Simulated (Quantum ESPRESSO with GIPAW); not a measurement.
# From a shielding tensor to span, skew and asymmetry: 31P in GaPO4

A GIPAW calculation (PBEsol, plane-wave PAW, Quantum ESPRESSO with GIPAW in a patched development version; no macroscopic shape term) gives this shielding tensor, in ppm and Cartesian axes, for one P site of GaPO4 (atom 2; PO4, Q4(4Ga); site symmetry -4):

```
    276.83       30.70        0.00
    -30.70      276.83        0.00
      0.00        0.00      287.32
```

The cell is the I-4 form of a database entry, atoms relaxed, static and at 0 K.

To turn shieldings into shifts, lines fitted to measured solids are used. 31P: δ = (270.1 − σ) / 1.143, zero at H3PO4 85%, fitted to 5 measured values, from AlPO4, BPO4, CsH2PO4, Li3PO4 and NH4H2PO4, with a scatter of 0.84 ppm r.m.s., on σ without the shape term. Kinds of site that fitted badly were split off after the misses were seen, so the scatter is that of the points kept.

**Task.** Find the isotropic shielding, the principal values, span and skew, and the reduced anisotropy and asymmetry, and turn them into shifts.

1. The isotropic value is a third of the trace: (276.83 + 276.83 + 287.32) / 3 = 280.3 ppm.

2. Line positions depend to first order on the symmetric part alone, (σ + σᵀ)/2. The antisymmetric part, at most 30.7 ppm here, drops out. Less the isotropic value, the symmetric part is

```
     -3.50        0.00        0.00
      0.00       -3.50        0.00
      0.00        0.00        6.99
```

3. For this traceless matrix D, let p = tr(D²)/6 = 12.23 and q = det(D)/2 = 42.75. With φ = arccos(q / p^(3/2)) / 3 = 0.00°, the eigenvalues are 2√p cos(φ + 120°·m): 7.0, -3.5 and -3.5. So σ11 = 276.8, σ22 = 276.8 and σ33 = 287.3 ppm.

4. Span Ω = σ33 − σ11 = 10.5 ppm. Skew κ = 3(σ_iso − σ22)/Ω = 1.00.

5. In the Haeberlen order, zz is the value farthest from σ_iso (287.3), yy the nearest (276.8). The reduced anisotropy is σ_zz − σ_iso = 7.0 ppm and η = (σ_yy − σ_xx)/(σ_zz − σ_iso) = 0.00. η = 0 and κ = ±1 follow from the axis through the site.

6. On the shift scale δ = (270.1 − σ) / 1.143: δ_iso = -9.0 ppm, δ11 = -5.9, δ22 = -5.9, δ33 = -15.1 ppm. From the shielding alone, a static powder pattern of a rigid site has its edges at δ11 and δ33 and its peak at δ22. The line's scatter, 0.84 ppm, is the least error to expect on δ_iso. The slope was fitted to isotropic values, so its use on principal values is an assumption.

Wall times in the study that this comes from, which may hold more runs than are used here (PBEsol, GaPO4, 6 atoms), all on 4 MPI ranks of Arm Neoverse V1, shared host:

| program | run | k-mesh | cutoff | runs | wall time |
| --- | --- | --- | --- | --- | --- |
| Quantum ESPRESSO's pw.x | SCF | 6×6×6 | 70 Ry | 2 | 3.7 to 5.9 min each |
| Quantum ESPRESSO's pw.x | relaxation of atoms | 5×5×5 | 60 Ry | 1 | 6 min |
| Quantum ESPRESSO's gipaw.x | NMR shieldings | 6×6×6 | 70 Ry | 1 | 29 min |

Each time is that of one step. Some steps read the files of earlier runs, which need not all be listed here.

[Banner, clock, file and message-heading lines were taken out of the pw.x and gipaw.x logs.]

[Logs are printed without paths, hosts, clocks, repeated set-up lines and the standing remarks that a program may print on its own settings, such as how far it seeks lower states.]

[Hosts, paths, dates, database ids (printed as entryN), source tags and the programs' standing remarks are cut or masked in the printed files.]

[This study's Quantum ESPRESSO runs used a patched development version (8.0dev).]
